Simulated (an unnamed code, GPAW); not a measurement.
# Accuracy in the optics of MgH2O2

Aim: to see which settings the spectrum of MgH2O2 depends on. The cell is first relaxed with the unnamed code.

Method: DFT, LDA, plane-wave PAW (GPAW data sets), scalar-relativistic, RPA, optical limit, in GPAW 26.7.0.

Report form: the programs' logs are mostly left out.

**1. Set-up**

The cell holds 5 atoms: 1 Mg, 2 O and 2 H. Its edges and angles: a = 3.148 Å, b = 3.148 Å, c = 31.754 Å, α = 90.0°, β = 90.0°, γ = 60.0°. It derives from MgH2O2. One layer cut from layered MgH2O2. Vacuum lies along c. The height across the vacuum is the one that the program set for its solve, not the one typed.

Coordinates:

```cif
data_structure
_symmetry_space_group_name_H-M 'P 1'
_symmetry_Int_Tables_number 1
_cell_length_a 3.1480
_cell_length_b 3.1480
_cell_length_c 31.7542
_cell_angle_alpha 90.000
_cell_angle_beta 90.000
_cell_angle_gamma 60.000
_cell_volume 272.52
loop_
_atom_site_label
_atom_site_type_symbol
_atom_site_fract_x
_atom_site_fract_y
_atom_site_fract_z
_atom_site_occupancy
Mg1 Mg 0.33333 0.33333 0.31456 1
O2 O 0.00003 0.00003 0.34747 1
O3 O 0.66663 0.66663 0.28164 1
H4 H 0.97173 0.97173 0.37718 1
H5 H 0.69493 0.69493 0.25194 1
```

**2. Relaxation**

Spectra hang on bond lengths, so the cell is first brought to its minimum.

This step: DFT, LDA, plane-wave PAW, default files, scalar-relativistic, relaxation (unnamed code).

input.yaml reads:

```yaml
crystal:
  lattice:
    - [3.1479999995, 3.0e-10, 0.0]
    - [1.574, 2.7262479706, 0.0]
    - [0.0, 0.0, 19.9770838]
  atoms:
    - { symbol: Mg, position: [0.3333333333, 0.3333333333, 0.5] }
    - { symbol: O, position: [3.33333e-05, 3.33333e-05, 0.55231831] }
    - { symbol: O, position: [0.6666333333, 0.6666333333, 0.44768169] }
    - { symbol: H, position: [0.9717333333, 0.9717333333, 0.59954115] }
    - { symbol: H, position: [0.6949333333, 0.6949333333, 0.40045885] }
  periodic: [true, true, false]
kpoints:
  mp_grid: { grid: [8, 8, 1] }
scf:
  occupations: { method: fermi_dirac, width: 0.05 }
hamiltonian:
  xc: lda
output:
  forces: true
  stress: true
relax:
  f_tol: 0.02
  max_steps: 50
  cell: {}
```

Command:

```console
> dft run input.yaml --threads 1 --pin off --max-ram 4096MiB --backend cpu --events-out ev --progress --plain --runs-dir out
```

Run time: 20 s. Hardware: 1 thread of AMD EPYC 9R14 (Zen 4), shared host; peak memory 0.5 GiB.

With the open boundary the program solves in a cell lengthened to 31.8 Å along the normal; volumes below are of that cell.

Relaxation path:

| step | energy less that of the first step (eV) | largest force component (eV/Å) | volume (Å³) |
| --- | --- | --- | --- |
| 1 | 0.0000 | 0.9189 | 272.52 |
| 2 | -0.0327 | 0.2925 | 270.00 |
| 3 | -0.0526 | 0.2073 | 264.43 |
| 4 | -0.0572 | 0.0815 | 263.82 |
| 5 | -0.0576 | 0.0099 | 264.13 |
| 6 | -0.0575 | 0.0018 | 264.28 |
| 7* | -0.0509 | 0.0014 | 264.28 |
| 8 | -0.0517 | 0.0004 | 263.60 |
| 9* | -0.0510 | 0.0003 | 263.60 |

Relaxation steps marked * repeat the geometry before them on a plane-wave basis chosen anew for their cell, so energy and pressure can jump there.

Forces are held to the 4 operations that the run works with; a distortion that breaks them can't arise in this run.

| cell as run | before | after | change |
| --- | --- | --- | --- |
| a (Å) | 3.148 | 3.096 | -1.6 % |
| b (Å) | 3.148 | 3.096 | -1.6 % |

The atoms that moved most (Å, along periodic axes as changes of fractional coordinates times the final cell, across vacuum about the mean position):

| atom | dx | dy | dz | length |
| --- | --- | --- | --- | --- |
| H5 | -0.131 | -0.076 | 0.005 | 0.151 |
| H4 | 0.131 | 0.076 | -0.005 | 0.151 |
| O3 | 0.000 | 0.000 | 0.026 | 0.026 |
| O2 | 0.000 | 0.000 | -0.026 | 0.026 |

The relaxed structure:

```cif
data_structure
_symmetry_space_group_name_H-M 'P 1'
_symmetry_Int_Tables_number 1
_cell_length_a 3.0961
_cell_length_b 3.0961
_cell_length_c 31.7542
_cell_angle_alpha 90.000
_cell_angle_beta 90.000
_cell_angle_gamma 59.996
_cell_volume 263.60
loop_
_atom_site_label
_atom_site_type_symbol
_atom_site_fract_x
_atom_site_fract_y
_atom_site_fract_z
_atom_site_occupancy
Mg1 Mg 0.33333 0.33333 0.31456 1
O2 O 0.00001 0.00001 0.34665 1
O3 O 0.66666 0.66666 0.28247 1
H4 H 0.99996 0.99996 0.37704 1
H5 H 0.66671 0.66671 0.25208 1
```

The relaxation ends with a largest force component of 3.2e-4 eV/Å.

**3. Ground state**

First the ground state: is it a metal or has it a gap?

This step: DFT, LDA, plane-wave PAW (GPAW data sets), scalar-relativistic, ground state (GPAW 26.7.0).

The cell differs from the one that the last finished run ended in (c 31.754 → 19.977 Å).

gs.py reads:

```python
from ase import Atoms
from ase.dft.bandgap import bandgap
from gpaw import GPAW, PW, FermiDirac

atoms = Atoms(['Mg', 'O', 'O', 'H', 'H'],
              cell=[[3.096022436482, 0.000000000008, 0.000000000000],
                    [1.548011218234, 2.681234080684, 0.000000000000],
                    [0.000000000000, 0.000000000000, 19.977083800000]],
              scaled_positions=[[0.333333333333, 0.333333333333, 0.500000000000],
                                [0.000000000000, 0.000000000000, 0.551013019800],
                                [0.666666666667, 0.666666666667, 0.448986980200],
                                [1.000000000000, 1.000000000000, 0.599312067900],
                                [0.666666666667, 0.666666666667, 0.400687932100]],
              pbc=[True, True, False])
atoms.calc = GPAW(mode=PW(400), xc='LDA', kpts={'size': (8, 8, 1), 'gamma': True},
                  occupations=FermiDirac(0.05), maxiter=150, txt='gs.txt')
print('energy (eV)', atoms.get_potential_energy())
print('Fermi level (eV)', atoms.calc.get_fermi_level())
print('valence electrons', atoms.calc.get_number_of_electrons())
print('gap (eV)', bandgap(atoms.calc, output=None)[0])
print('direct gap (eV)', bandgap(atoms.calc, direct=True, output=None)[0])
atoms.calc.write('gs.gpw')
```

Command:

```console
> OMP_NUM_THREADS=1 python gs.py
```

Read-outs, printed or worked out from the files:

| Quantity | Value |
| --- | --- |
| energy | -25.47 eV |
| Fermi energy | -1.539 eV |
| gap on the k-mesh | 3.145 eV |
| direct gap on the mesh | 3.145 eV |
| electrons | 24 |

There is a gap, 3.15 eV on this mesh (points off the mesh can give less), so no carriers' term is needed.

**4. Bands for the response**

At the fixed density, many empty bands are solved on the mesh of the response, since the spectrum sums over them.

This step: DFT, LDA, plane-wave PAW (GPAW data sets), scalar-relativistic, bands at fixed density (GPAW 26.7.0).

nscf.py reads:

```python
from ase.dft.bandgap import bandgap
from gpaw import GPAW, FermiDirac

calc = GPAW('gs.gpw').fixed_density(kpts={'size': (15, 15, 1), 'gamma': True}, nbands=58, convergence={'bands': 52},
                                    occupations=FermiDirac(0.001), txt='nscf.txt')
print('gap (eV)', bandgap(calc, output=None)[0])
print('direct gap (eV)', bandgap(calc, direct=True, output=None)[0])
print('top band over the Fermi level (eV)', min(calc.get_eigenvalues(kpt=k)[51] for k in range(len(calc.get_ibz_k_points()))) - calc.get_fermi_level())
calc.write('full.gpw', mode='all')
```

Command:

```console
> OMP_NUM_THREADS=1 python nscf.py
```

**5. Dielectric function, RPA**

Local fields let the induced charge screen the field inside the cell, which as a rule lowers ε, most along directions where the density is uneven.

This step: DFT, LDA, plane-wave PAW (GPAW data sets), scalar-relativistic, RPA, optical limit (GPAW 26.7.0).

df.py reads:

```python
from gpaw.response.df import DielectricFunction

df = DielectricFunction('full.gpw', frequencies={'type': 'nonlinear', 'domega0': 0.03, 'omega2': 8},
                        ecut=80,
                        eta=0.15,
                        nbands=52,
                        truncation='2D',
                        txt='df.txt')
for direction in ['x', 'y', 'z']:
    df.get_polarizability(xc='RPA', direction=direction, filename=f'df_{direction}.csv')
```

Command:

```console
> OMP_NUM_THREADS=1 python df.py
```

Numbers from this step:

| Property | Result |
| --- | --- |
| static polarisability along x | 0.6048 Å |

The absorbance of the free sheet, E ∥ x or y has structure finer than the step of the table below, so its rows give means over 1 eV, whole bins alone (the curve runs from 0 to 21.9 eV). Peaks (eV: height): 12.8: 9.59, 19.0: 6.84.

Sum at mesh points, not converged in k; values under the direct gap are tails of Lorentzian lines. The absorbance of the free sheet, E ∥ x or y by photon energy; means over each step:

| photon energy (eV) | absorbance of the free sheet, E ∥ x or y (%) |
| --- | --- |
| 1 | 0.00273 |
| 2 | 0.0171 |
| 3 | 0.322 |
| 4 | 0.708 |
| 5 | 0.712 |
| 6 | 0.957 |
| 7 | 1.08 |
| 8 | 1.74 |
| 9 | 2.18 |
| 10 | 3.32 |
| 11 | 4.38 |
| 12 | 6.67 |
| 13 | 8.43 |
| 14 | 6.22 |
| 15 | 6.01 |
| 16 | 5.30 |
| 17 | 4.64 |
| 18 | 5.28 |
| 19 | 6.34 |
| 20 | 5.45 |
| 21 | 4.77 |

**6. Broadening, 0.02 eV**

Only the lines' width or shape changes, not the transitions.

df.py reads:

```python
from gpaw.response.df import DielectricFunction

df = DielectricFunction('full.gpw', frequencies={'type': 'nonlinear', 'domega0': 0.03, 'omega2': 8},
                        ecut=80,
                        eta=0.02,
                        nbands=52,
                        truncation='2D',
                        txt='df.txt')
for direction in ['x']:
    df.get_polarizability(xc='RPA', direction=direction, filename=f'df_{direction}.csv')
```

Command:

```console
> OMP_NUM_THREADS=1 python df.py
```

Numbers from this step:

```
static polarisability along x : 0.6050 Å
```

The absorbance of the free sheet has structure finer than the step of the table below, so its rows give means over 1 eV, whole bins alone (the curve runs from 0 to 21.9 eV). Peaks (eV: height): base run 12.8: 9.59, 19.0: 6.84; broadening, 0.02 eV 12.0: 9.20, 12.3: 12.1, 12.8: 13.7, 13.3: 9.55, 13.6: 8.66, 16.5: 7.73, 19.1: 7.94.

The runs together. The absorbance of the free sheet by photon energy; means over each step:

| photon energy (eV) | base run (%) | broadening, 0.02 eV (%) |
| --- | --- | --- |
| 1 | 0.00273 | 3.7e-4 |
| 2 | 0.0171 | 0.00231 |
| 3 | 0.322 | 0.341 |
| 4 | 0.708 | 0.734 |
| 5 | 0.712 | 0.702 |
| 6 | 0.957 | 1.02 |
| 7 | 1.08 | 0.991 |
| 8 | 1.74 | 1.77 |
| 9 | 2.18 | 2.05 |
| 10 | 3.32 | 3.33 |
| 11 | 4.38 | 4.49 |
| 12 | 6.67 | 6.82 |
| 13 | 8.43 | 8.74 |
| 14 | 6.22 | 6.14 |
| 15 | 6.01 | 6.16 |
| 16 | 5.30 | 5.27 |
| 17 | 4.64 | 4.41 |
| 18 | 5.28 | 5.34 |
| 19 | 6.34 | 6.61 |
| 20 | 5.45 | 5.44 |
| 21 | 4.77 | 4.75 |

The static polarisability stays at 0.605 Å.

**7. Local-field cutoff, 130 eV**

The size of the dielectric matrix is changed.

df.py reads:

```python
from gpaw.response.df import DielectricFunction

df = DielectricFunction('full.gpw', frequencies={'type': 'nonlinear', 'domega0': 0.03, 'omega2': 8},
                        ecut=130,
                        eta=0.15,
                        nbands=52,
                        truncation='2D',
                        txt='df.txt')
for direction in ['z']:
    df.get_polarizability(xc='RPA', direction=direction, filename=f'df_{direction}.csv')
```

Command:

```console
> OMP_NUM_THREADS=1 python df.py
```

The runs together. The Im polarisability per area by photon energy; read off at these points:

| photon energy (eV) | base run (Å) | local-field cutoff, 130 eV (Å) |
| --- | --- | --- |
| 0.00 | 0 | 0 |
| 0.50 | 1.6e-4 | 1.6e-4 |
| 1.00 | 3.4e-4 | 3.4e-4 |
| 1.50 | 5.3e-4 | 5.3e-4 |
| 2.00 | 7.5e-4 | 7.6e-4 |
| 2.50 | 0.00105 | 0.00106 |
| 3.00 | 0.00153 | 0.00154 |
| 3.50 | 0.00287 | 0.00290 |
| 4.00 | 0.00825 | 0.00836 |
| 4.50 | 0.0192 | 0.0195 |
| 5.00 | 0.0184 | 0.0187 |
| 5.50 | 0.0256 | 0.0261 |
| 6.00 | 0.0341 | 0.0348 |
| 6.50 | 0.0247 | 0.0252 |
| 7.00 | 0.0395 | 0.0402 |
| 7.50 | 0.0516 | 0.0517 |
| 8.00 | 0.0871 | 0.0871 |
| 8.50 | 0.0891 | 0.0889 |
| 9.00 | 0.108 | 0.108 |
| 9.50 | 0.0822 | 0.0817 |
| 10.00 | 0.0895 | 0.0891 |
| 10.50 | 0.104 | 0.102 |
| 11.00 | 0.105 | 0.104 |
| 11.50 | 0.117 | 0.115 |
| 12.00 | 0.114 | 0.113 |
| 12.50 | 0.136 | 0.132 |
| 13.00 | 0.160 | 0.157 |
| 13.50 | 0.158 | 0.155 |
| 14.00 | 0.188 | 0.186 |
| 14.50 | 0.180 | 0.177 |
| 14.68 | 0.194 | 0.191 |
| 15.00 | 0.170 | 0.169 |
| 15.50 | 0.169 | 0.169 |
| 16.00 | 0.177 | 0.177 |
| 16.50 | 0.134 | 0.134 |
| 17.00 | 0.128 | 0.128 |
| 17.50 | 0.185 | 0.184 |
| 18.00 | 0.134 | 0.134 |
| 18.50 | 0.149 | 0.149 |
| 19.00 | 0.177 | 0.176 |
| 19.50 | 0.204 | 0.204 |
| 20.00 | 0.226 | 0.226 |
| 20.50 | 0.276 | 0.277 |
| 21.00 | 0.331 | 0.329 |
| 21.50 | 0.379 | 0.369 |

**8. One more variant**

In this try the input is made faulty on purpose, to show what that does.

df.py reads:

```python
from gpaw.response.df import DielectricFunction

df = DielectricFunction('full.gpw', frequencies={'type': 'nonlinear', 'domega0': 0.03, 'omega2': 8},
                        ecut=80,
                        eta=0.15,
                        nbands=52,
                        txt='df.txt')
for direction in ['z']:
    df.get_dielectric_function(xc='RPA', direction=direction, filename=f'df_{direction}.csv')
```

Command:

```console
> OMP_NUM_THREADS=1 python df.py
```

The run finished. A setting was moved off its sound value on purpose, so it serves as a test and not as the result.

The fault put into the input: no Coulomb truncation for a sheet.

The cure is to go back to the base run's input.

**9. Scissors of 2 eV**

A scissors shift moves all empty bands up rigidly, as a cheap stand-in for the quasiparticle correction.

df.py reads:

```python
from gpaw.response.df import DielectricFunction

df = DielectricFunction('full.gpw', frequencies={'type': 'nonlinear', 'domega0': 0.03, 'omega2': 8},
                        ecut=80,
                        eta=0.15,
                        nbands=52,
                        truncation='2D',
                        eshift=2,
                        txt='df.txt')
for direction in ['x']:
    df.get_polarizability(xc='RPA', direction=direction, filename=f'df_{direction}.csv')
```

Command:

```console
> OMP_NUM_THREADS=1 python df.py
```

Read-outs, printed or worked out from the files:

- static polarisability along x: 0.5003 Å

The absorbance of the free sheet has structure finer than the step of the table below, so its rows give means over 0.5 eV, whole bins alone (the curve runs from 0 to 21.9 eV). Peaks (eV: height): base run 12.83: 9.59, 18.97: 6.84; scissors of 2 eV 14.77: 11.0, 21.08: 7.51.

The runs together. The absorbance of the free sheet by photon energy; means over each step:

| photon energy (eV) | base run (%) | scissors of 2 eV (%) |
| --- | --- | --- |
| 0.5 | 6.0e-4 | 2.3e-4 |
| 1.0 | 0.00247 | 8.7e-4 |
| 1.5 | 0.00647 | 0.00204 |
| 2.0 | 0.0153 | 0.00388 |
| 2.5 | 0.0420 | 0.00672 |
| 3.0 | 0.262 | 0.0112 |
| 3.5 | 0.737 | 0.0188 |
| 4.0 | 0.686 | 0.0342 |
| 4.5 | 0.719 | 0.0789 |
| 5.0 | 0.699 | 0.437 |
| 5.5 | 0.736 | 1.16 |
| 6.0 | 0.902 | 1.03 |
| 6.5 | 1.14 | 1.04 |
| 7.0 | 1.02 | 0.983 |
| 7.5 | 1.23 | 1.01 |
| 8.0 | 1.72 | 1.20 |
| 8.5 | 2.18 | 1.49 |
| 9.0 | 2.25 | 1.32 |
| 9.5 | 2.44 | 1.56 |
| 10.0 | 3.29 | 2.15 |
| 10.5 | 4.24 | 2.69 |
| 11.0 | 4.11 | 2.74 |
| 11.5 | 4.79 | 2.94 |
| 12.0 | 6.54 | 3.94 |
| 12.5 | 8.80 | 5.01 |
| 13.0 | 8.70 | 4.84 |
| 13.5 | 7.23 | 5.60 |
| 14.0 | 5.93 | 7.57 |
| 14.5 | 6.25 | 10.1 |
| 15.0 | 6.15 | 9.91 |
| 15.5 | 5.12 | 8.24 |
| 16.0 | 5.28 | 6.73 |
| 16.5 | 5.58 | 7.09 |
| 17.0 | 4.49 | 6.93 |
| 17.5 | 4.39 | 5.78 |
| 18.0 | 5.26 | 5.92 |
| 18.5 | 6.11 | 6.22 |
| 19.0 | 6.61 | 5.02 |
| 19.5 | 5.61 | 4.90 |
| 20.0 | 5.70 | 5.83 |
| 20.5 | 4.83 | 6.74 |
| 21.0 | 4.61 | 7.28 |
| 21.5 | 5.01 | 6.18 |

The static polarisability goes from 0.605 to 0.500 Å.

**10. Fewer bands**

How many empty bands does the window need?

Changes to df.py since step 9:

```diff
@@ -5,5 +5,4 @@
                         eta=0.15,
-                        nbands=52,
+                        nbands=25,
                         truncation='2D',
-                        eshift=2,
                         txt='df.txt')
```

Command:

```console
> OMP_NUM_THREADS=1 python df.py
```

Read-outs, printed or worked out from the files:

* static polarisability along x: 0.4870 Å

The runs together. The absorbance of the free sheet by photon energy; read off at these points:

| photon energy (eV) | base run (%) | fewer bands (%) |
| --- | --- | --- |
| 0.00 | 0 | 0 |
| 0.50 | 5.5e-4 | 5.3e-4 |
| 1.00 | 0.00239 | 0.00232 |
| 1.50 | 0.00630 | 0.00612 |
| 2.00 | 0.0147 | 0.0144 |
| 2.50 | 0.0387 | 0.0379 |
| 3.00 | 0.212 | 0.208 |
| 3.50 | 0.761 | 0.749 |
| 4.00 | 0.652 | 0.640 |
| 4.50 | 0.622 | 0.614 |
| 4.75 | 0.902 | 0.889 |
| 5.00 | 0.680 | 0.669 |
| 5.50 | 0.861 | 0.849 |
| 6.00 | 0.895 | - |
| 6.50 | 1.11 | - |
| 7.00 | 0.977 | - |
| 7.50 | 1.28 | - |
| 8.00 | 1.72 | - |
| 8.50 | 2.24 | - |
| 9.00 | 2.39 | - |
| 9.50 | 2.27 | - |
| 10.00 | 3.26 | - |
| 10.50 | 4.38 | - |
| 11.00 | 3.96 | - |
| 11.50 | 4.74 | - |
| 12.00 | 6.53 | - |
| 12.50 | 8.46 | - |
| 12.83 | 9.59 | - |
| 13.00 | 8.41 | - |
| 13.50 | 7.10 | - |
| 14.00 | 5.79 | - |
| 14.50 | 6.30 | - |
| 14.77 | 6.52 | - |
| 15.00 | 6.18 | - |
| 15.50 | 5.04 | - |
| 16.00 | 5.37 | - |
| 16.50 | 5.86 | - |
| 17.00 | 4.43 | - |
| 17.50 | 4.09 | - |
| 18.00 | 5.16 | - |
| 18.50 | 6.25 | - |
| 19.00 | 6.84 | - |
| 19.50 | 5.54 | - |
| 20.00 | 6.02 | - |
| 20.06 | 6.05 | - |
| 20.50 | 4.76 | - |
| 21.00 | 4.51 | - |
| 21.50 | 5.15 | - |

The static polarisability goes from 0.605 to 0.487 Å.

**11. The ladder**

Missteps, static runs and runs along another axis are left out of this table.

The series side by side:

| no. | run | static polarisability along x (Å) |
| --- | --- | --- |
| 1 | dielectric function, RPA | 0.6048 |
| 2 | broadening, 0.02 eV | 0.6050 |
| 3 | scissors of 2 eV | 0.5003 |
| 4 | fewer bands | 0.4870 |

**12. Outcome**

```yaml
static_polarisability_along_x: 0.605 Å
```

What this shows: The static polarisability, missteps apart, moves most in “fewer bands” (-19 %) and “scissors of 2 eV” (-17 %). It changes by under 1 % in “broadening, 0.02 eV”. On the mesh the gap is 3.15 eV and the least direct gap 3.15 eV. Across the runs of step 11 the static polarisability along x runs from 0.487 Å (fewer bands) to 0.605 Å (broadening, 0.02 eV). Excitons and phonon-assisted transitions are missing; LDA gaps are as a rule too small, which pulls the onset down and the polarisability up. The curves end at 22 eV, about where the summed bands run out. GPAW gives the polarisability directly, with the Coulomb interaction cut off across the sheet. In this version of GPAW the matrix elements of the optical limit are incomplete, which can lower ε − 1 by up to a tenth where first-row anions or d states rule, and shift it by more in d metals. In the base run the sum runs over mesh points 0.16 Å⁻¹ apart with no interpolation, so peaks are partly noise of the mesh and static values carry its error.

[Machine, clock and banner lines and Python warnings are left out of the logs.]

[Logs are printed without paths, hosts, clocks, repeated set-up lines and the standing remarks that a program may print on its own settings, such as how far it seeks lower states.]

[Hosts, paths, dates, database ids (printed as entryN), source tags and the programs' standing remarks are cut or masked in the printed files.]
